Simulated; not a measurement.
# Charge state −1 of Cl_S-Pd_Zn in ZnS (F-43m), part 2 of 2

How does the lattice of ZnS (F-43m) respond to Cl_S-Pd_Zn at charge −1, and which states lie at the filling edge? The model is a cell of 54 host atoms with 1 S and 1 Zn taken out and 1 Cl and 1 Pd put in.

Plane-wave PAW DFT, r2SCAN; relaxation and single points of a defect supercell at fixed charge in a uniform background.

So far: The starting structure; Geometry, r2SCAN.

## (3) Single point

Level of this step: plane-wave PAW DFT, r2SCAN; single point of a charged defect supercell on the structure relaxed with r2SCAN; PAW set soft_1.

The relaxed structure is kept and the sampling changed to a 2×2×2 shifted mesh. This run also reports how far each state near the gap is spread.

The sampling is now a 2×2×2 shifted mesh.

Input file qm1.point/input.yaml:

```yaml
crystal:
  checkpoint: "../qm1.relax.run"
  host: checkpoint
total_charge: -1
basis:
  ecutwfc: 500
  xc_grid: 2
hamiltonian:
  xc: r2scan
  pseudopotentials: { kind: paw, paw: { folder: soft_1 } }
kpoints:
  mp_grid: { grid: [2, 2, 2], shift: [0.5, 0.5, 0.5] }
scf:
  occupations: { method: fermi_dirac, width: 0.01 }
  max_iter: 100
output:
  forces: true
  eigenvalues: true
  charged_corrections:
    epsilon: 6.09
    static_epsilon: 9.21
    defect_position: [0.291667, 0.625, 0.625]
  eigenstates: { localisation: true }
  populations: true
  band_densities: [{ bands: [v1, v1] }, { bands: [c1, c1] }]
  write_density: true
  write_potential: true
  volumetric_format: npy
checkpoint:
  read: "../qm1.relax.run"
  write: "../qm1.point.run"
  compress: false
  write_wavefunctions: false
  write_every: 100000
```

Command:

```bash
$ dft run input.yaml --threads 4 --pin off --max-ram 15073MiB --backend cpu --events-out ev --progress --plain --runs-dir out
```

Numbers of over 12 decimals in the logs are rounded to 6 here.

What it wrote:

```text
[...]
crystal.checkpoint: the structure is that of <dir>, a `relax` run, at its step 11: its result, under r2scan at a charge of -1 e; 54 atoms read, 0 with a starting moment; crystal.structure_sha256 for this input is
[...]
Crystal: 54 atoms, lattice volume = 1057.178 Å³
Basis set: ecut = 500 eV, 26813 PW (Γ), exchange–correlation on 180×180×180 points (8 copies of the dense FFT grid, shifted against one another)
Bands: 301, of which v1, the nominal top of the filled ones, is band 247 counted from 1 (246 counted from 0)
Symmetry: 1 space group operations
[...]
k-points: 4 of 8 (time reversal used)
[...]
SCF iter   8: F=-118131.340616 eV  HF=-118131.340616 eV  |F-HF|=3.57e-8  |Δ(HF+E_count)|=   1.51e-6  Δρ=2.13e-6  dr2=4.28e-8  dr2_τ=2.12e-9  ethr=2.02e-11  ⟨swp⟩=23.0  Hψ=13668  notcnv=0
SCF 1 converged in 8 iterations: F = -118131.340616 eV  dr2 = 4.28e-8
[...]
SCF converged after 8 iterations
Free energy (F): -118131.340616 eV
[...]
Internal energy: -118131.340616 eV  (E = F + TS)
E sigma→0 (E₀):  -118131.340616 eV
Fermi energy:    8.128597 eV
[...]
--- Forces (eV/Å), atoms counted from 1 ---
  atom   1  Zn     0.02867174     0.01659000     0.01475456
  atom   2  S     -0.04514517    -0.03830896    -0.03501946
  [... 7 atoms left out ...]
  atom  10  Cl    -0.00407487    -0.00136690     0.00065233
  [... 1 atom left out ...]
  atom  12  S     -0.03650861    -0.03439403     0.15796790
  [... 3 atoms left out ...]
  atom  16  S     -0.03836234     0.15665163    -0.03482428
  atom  17  Zn     0.01432602     0.02978807     0.02776125
  [... 4 atoms left out ...]
  atom  22  S     -0.02951771    -0.03120831    -0.01019934
  [... 3 atoms left out ...]
  atom  26  S     -0.03188769    -0.01478153    -0.03003884
  [... 1 atom left out ...]
  atom  28  S      0.15873784    -0.03882319    -0.03843417
  atom  29  Zn     0.02744824     0.01207048     0.02963988
  [... 3 atoms left out ...]
  atom  33  Zn     0.02770730     0.03321851     0.01276463
  [... 1 atom left out ...]
  atom  35  Pd    -0.05151898    -0.04917649    -0.05096681
  [... 19 atoms left out ...]
  max |Σ_I F_I| component: 5.28e-4 eV/Å
--- Charged-cell corrections in eV (Makov–Payne, q = -1.000 e, ε = 6.090 of the electrons, 9.210 with the ions) ---
[...]
E_corr1          = +0.335193  (monopole, q²α_M/2εL)
  F Makov-Payne    = n/a  (the rows are of the electrons' constant alone; dft place-levels tells what screens the charge)
[...]
--- Band table (eV) ---
[...]
[... further k-points left out ...]
--- Löwdin populations: 54 sites ---
  site symbol       q [e]
     0     Zn     10.6777
     1      S      7.1416
  [... 7 atoms left out ...]
     9     Cl      7.6433
  [... 1 atom left out ...]
    11      S      7.1607
  [... 3 atoms left out ...]
    15      S      7.1610
    16     Zn     10.6736
  [... 4 atoms left out ...]
    21      S      7.1394
  [... 3 atoms left out ...]
    25      S      7.1393
  [... 1 atom left out ...]
    27      S      7.1614
    28     Zn     10.6738
  [... 3 atoms left out ...]
    32     Zn     10.6738
  [... 1 atom left out ...]
    34     Pd     17.6028
  [... 19 atoms left out ...]
  spilling = 0.010854 (of n_electrons = 494.000000)
--- Band densities, each state counted as filled ---
  window                                       electrons  max residual (eV)  cut levels
  bands: [v1, v1]                               2.000000             1.4e-9           0
  bands: [c1, c1]                               2.000000             1.5e-4           0
```

Run time: 2.9 min. Hardware: 4 threads of Arm Neoverse V2, shared host; peak memory 7.3 GiB.

Under r2SCAN at a 2×2×2 shifted mesh the largest force component on this structure is 0.16 eV/Å, so it isn't at rest in these settings.

States next to the filling edge at the first k-point, on the run's own zero (eigenstates.tsv). The participation number counts the atoms that a state is spread over, of 54; bands count from 0.

```
spin  band  energy (eV)  occupation  participation  largest share on  share
both   241        5.451        2.00           34.3               S34   0.05
both   242        6.404        2.00            1.7              Pd35   0.78
both   243        6.596        2.00            2.0              Pd35   0.70
both   244        6.597        2.00            2.0              Pd35   0.70
both   245        7.471        2.00            3.1              Pd35   0.54
both   246        7.473        2.00            3.1              Pd35   0.54
both   247        8.778        0.00           48.0              Zn33   0.03
both   248        9.441        0.00           39.0              Zn29   0.05
both   249        9.650        0.00           48.7               Zn9   0.05
both   250        9.781        0.00           44.4              Zn37   0.05
both   251        9.859        0.00           37.3               Zn7   0.05
```

Under r2SCAN at the first k-point of a 2×2×2 shifted mesh, the highest filled state is spread over 3 of 54 atoms, and the lowest empty one, 1.31 eV above it, is spread over 48 of 54 atoms.

Valence electrons by atom (Löwdin), nearest atoms first, with the excess over far atoms of the same element, which can also hold differences between inequivalent host sites (the log counts sites from 0):

```
atom  distance from the centre (Å)  electrons  excess
Cl10                          1.29      7.643       -
Pd35                          2.22     17.603       -
 S12                          3.01      7.161   0.019
 S16                          3.02      7.161   0.020
 S28                          3.02      7.161   0.020
Zn29                          3.10     10.674  -0.005
Zn17                          3.10     10.674  -0.005
Zn33                          3.10     10.674  -0.005
```

Smooth density of the highest filled band in the ac plane at fractional y = 0.625, through the centre, with atoms of S and Cl and Zn within 0.45 Å of it.

Ten steps, logarithmic in the rise over the least value, from '0' (0.00 Å⁻³) to '9' (0.21 Å⁻³), each cell a mean:
```
01134442000100000000000000000000
00123444321100001100000000000000
00012466653221000110000000000000
00001356642344310011000000000000
00000123314677531000000000000000
00000001016899863100000000000000
00000000003579974210000000000000
00000000000048863210010000000000
00000000000003422331000000000000
00000000000000125542000000010000
00000000000000135653332100000000
00000000000000013445553210000000
00000000000000001234554310000000
00000000000000000012333210000000
00000000000000000001122110000000
00000000000000000000022101121000
00000000000000000000001101232100
00000000000000000000000001232100
10000000000000000000000000111232
20000000110000000000000000001233
10000000000000000000000000000122
00111100000000000000000000000000
11223321000000000000000000000001
22234432001100000000000000000000
```
Columns run along a (11.4 Å), rows up along c (11.4 Å). Atoms in or near the plane, at fractional coordinates: S at (0.25, 0.25), Cl at (0.25, 0.58), Zn at (0.00, 0.00), Zn at (0.00, 0.33), Zn at (0.98, 0.67), S at (0.58, 0.25), S at (0.59, 0.92), Zn at (0.33, 0.98), Zn at (0.34, 0.32), S at (0.92, 0.25), S at (0.91, 0.58), S at (0.92, 0.92), Zn at (0.67, 0.00), Zn at (0.67, 0.33) and more.

Smooth density of the lowest empty band in the ac plane at fractional y = 0.625, through the centre, with atoms of S and Cl and Zn within 0.45 Å of it.

Ten steps, logarithmic in the rise over the least value, from '_' (0.01 × 1e-2 Å⁻³) to '@' (1.13 × 1e-2 Å⁻³), each cell a mean:
```
++++++====##%%%%**--++****++==++%%%%##====******++==**%%%%**====
==****++==**%%%%%%++==**####++==##@@@@%%++==****++--##@@@@%%##==
====++==--==##%%##++--**######++++##%%@@%%====++++==**@@@@@@%%##
**++====--::++****==--**##%%%%##++==**%%%%**--==++++++##%%%%%%##
****++++==::::====----##%%%%%%%%##**====++==----==++******++==++
######**++--::::--==--**%%%%%%%%%%####**++========++++**##****##
##%%%%##++==::::--==******%%%%%%######****++==========++**######
####%%##++--..__..--++##**==****************====--::--==++++++**
**####**==..::::__..--++++==::::--======--==----::..--++**++====
==****++::++##**++::__::------==**######**--::::::::--**##%%##==
========--**%%%%##==____::::::--**##%%@@%%**--::::::--++**##%%##
++--------==##%%**--..::----::::--++####%%##==::::------++**####
----------------::::==++++++==--------======--------======--::--
++====--------==++**########**++====++++====------====++++++++++
****++==------==**####%%%%%%##**++==++**++++==========++++****++
##**++==--==++====++**####%%##****++==++++**++==----++**++++****
******==::**####++--++**####**++##%%##====++++====::++##%%**==++
++****++::++##%%%%**==**####**==%%@@%%%%++--++++++--++##%%%%##++
++++**++==--****####++++**##**++%%@@@@@@%%++--==++====**##%%%%##
**++++====--==++++++++==++********%%@@@@%%**--==========**######
==========--::::--::::--==++++++++++++++++++++++++======------==
--====------::::::::::--======++++++++++++********++======++==--
======------::::::::--======------==**********##**++==--==++++==
**++==----++**==::--++++====--==++==--++**##******++++==----++++
```
Columns run along a (11.4 Å), rows up along c (11.4 Å). Atoms in or near the plane, at fractional coordinates: S at (0.25, 0.25), Cl at (0.25, 0.58), Zn at (0.00, 0.00), Zn at (0.00, 0.33), Zn at (0.98, 0.67), S at (0.58, 0.25), S at (0.59, 0.92), Zn at (0.33, 0.98), Zn at (0.34, 0.32), S at (0.92, 0.25), S at (0.91, 0.58), S at (0.92, 0.92), Zn at (0.67, 0.00), Zn at (0.67, 0.33) and more.

Electrostatic potential energy in the ac plane at fractional y = 0.625, through the centre, with atoms of S and Cl and Zn within 0.45 Å of it. With pseudopotentials it is smooth inside the atoms' cores, unlike the true potential.

Ten even steps from '0' (-42 eV) to '9' (11 eV), each cell a mean:
```
21378645773004886567731258755686
87788511377546884113787678721258
99999841258999997311489999851126
89999987678999999754589999986446
99999999988889999988889999999888
78999999998646899987678999999866
25899999999744689984114899999730
01689999999976689985100489988840
22588767999999888777521478755675
87888522489999996324787788721258
99999731248999998311489999851126
99999974358999999743489999986446
99999999888999999988789999999888
78999999888899999998668999999876
14799999853478999996212699999841
00389999840016899897300269989861
21378756773004786567731258755686
87788621268656884113787788731148
89999831137888997211489999851126
89999985347999999753589999986446
99999999888999999988889999999888
78999999888899999997668999999876
13799999842479999986202699999851
00389889840026999987200279989861
```
Columns run along a (11.4 Å; values clipped at the 3rd and 97th percentile), rows up along c (11.4 Å). Atoms in or near the plane, at fractional coordinates: S at (0.25, 0.25), Cl at (0.25, 0.58), Zn at (0.00, 0.00), Zn at (0.00, 0.33), Zn at (0.98, 0.67), S at (0.58, 0.25), S at (0.59, 0.92), Zn at (0.33, 0.98), Zn at (0.34, 0.32), S at (0.92, 0.25), S at (0.91, 0.58), S at (0.92, 0.92), Zn at (0.67, 0.00), Zn at (0.67, 0.33) and more.

From the caveats of place-levels on the r2SCAN run of this state at a 2×2×2 shifted mesh, each cut to its opening words:

- charge −1: the far atoms show a dipole or second moment of the defect's charge, for which the correction takes or leaves out 0.247 eV: further moments aren't read, and [...]
- charge −1: its displacements don't fall off away from the defect: farther atoms stand 0.015 Å off the host's places

## (4) What came out

```json
{"charge": "−1", "total moment": "none, the run has no spin polarisation", "energy gained in the first finished relaxation of this state as set up": "1.51 eV, from the randomly displaced start", "largest displacement from the ideal sites": "1.05 Å", "atoms nearest to the centre": "Cl 1.29, Pd 2.22, S 3.01, S 3.02, S 3.02, Zn 3.10, Zn 3.10, Zn 3.10 Å", "correction by place-levels, image charge and alignment (r2SCAN)": "0.12 eV", "highest filled state at the first k-point": "spread over 3 of 54 atoms", "lowest empty state at the first k-point": "1.31 eV above it, spread over 48 of 54 atoms"}
```

**Reading.** At charge −1 the cell relaxes by 1.51 eV from its start (a figure that depends in part on that start) in its first finished relaxation; after the last one (r2SCAN) atoms stand up to 1.05 Å from the ideal sites; at the first k-point the highest filled state is spread over 3 of 54 atoms and the lowest empty one lies 1.31 eV above it. place-levels (r2SCAN) holds charge −1 at 0 μB, and puts (0/−1) at 2.05 eV above the valence top, with a gap of 2.70 eV. The energy fell by 1.509 eV from the randomly displaced start; against the sites as typed, Pd35 ends farthest off, by 1.05 Å, once the mean shift is taken out. Against a neutral run at the same places, place-levels reads the difference in charge as narrow (1.35 Å where it is widest against the cell, wide from 1.62 Å); the carrier so read can be that of either run. Keep in mind: r2SCAN makes the gap too small and tends to spread out bound carriers; spin–orbit coupling, which can matter with heavy atoms, is left out; force components of up to 0.16 eV/Å remain in a run at the final settings.

[Logs are printed without paths, hosts, clocks, repeated set-up lines and the standing remarks that a program may print on its own settings, such as how far it seeks lower states.]

[Hosts, paths, dates, database ids (printed as entryN), source tags and the programs' standing remarks are cut or masked in the printed files.]

[A defect's name tells the site on which it was built; relaxed atoms can leave that site.]

[For some hosts the program warned that the k-mesh of the response run may be too coarse for force constants and the static dielectric constant; such warnings are not shown here.]
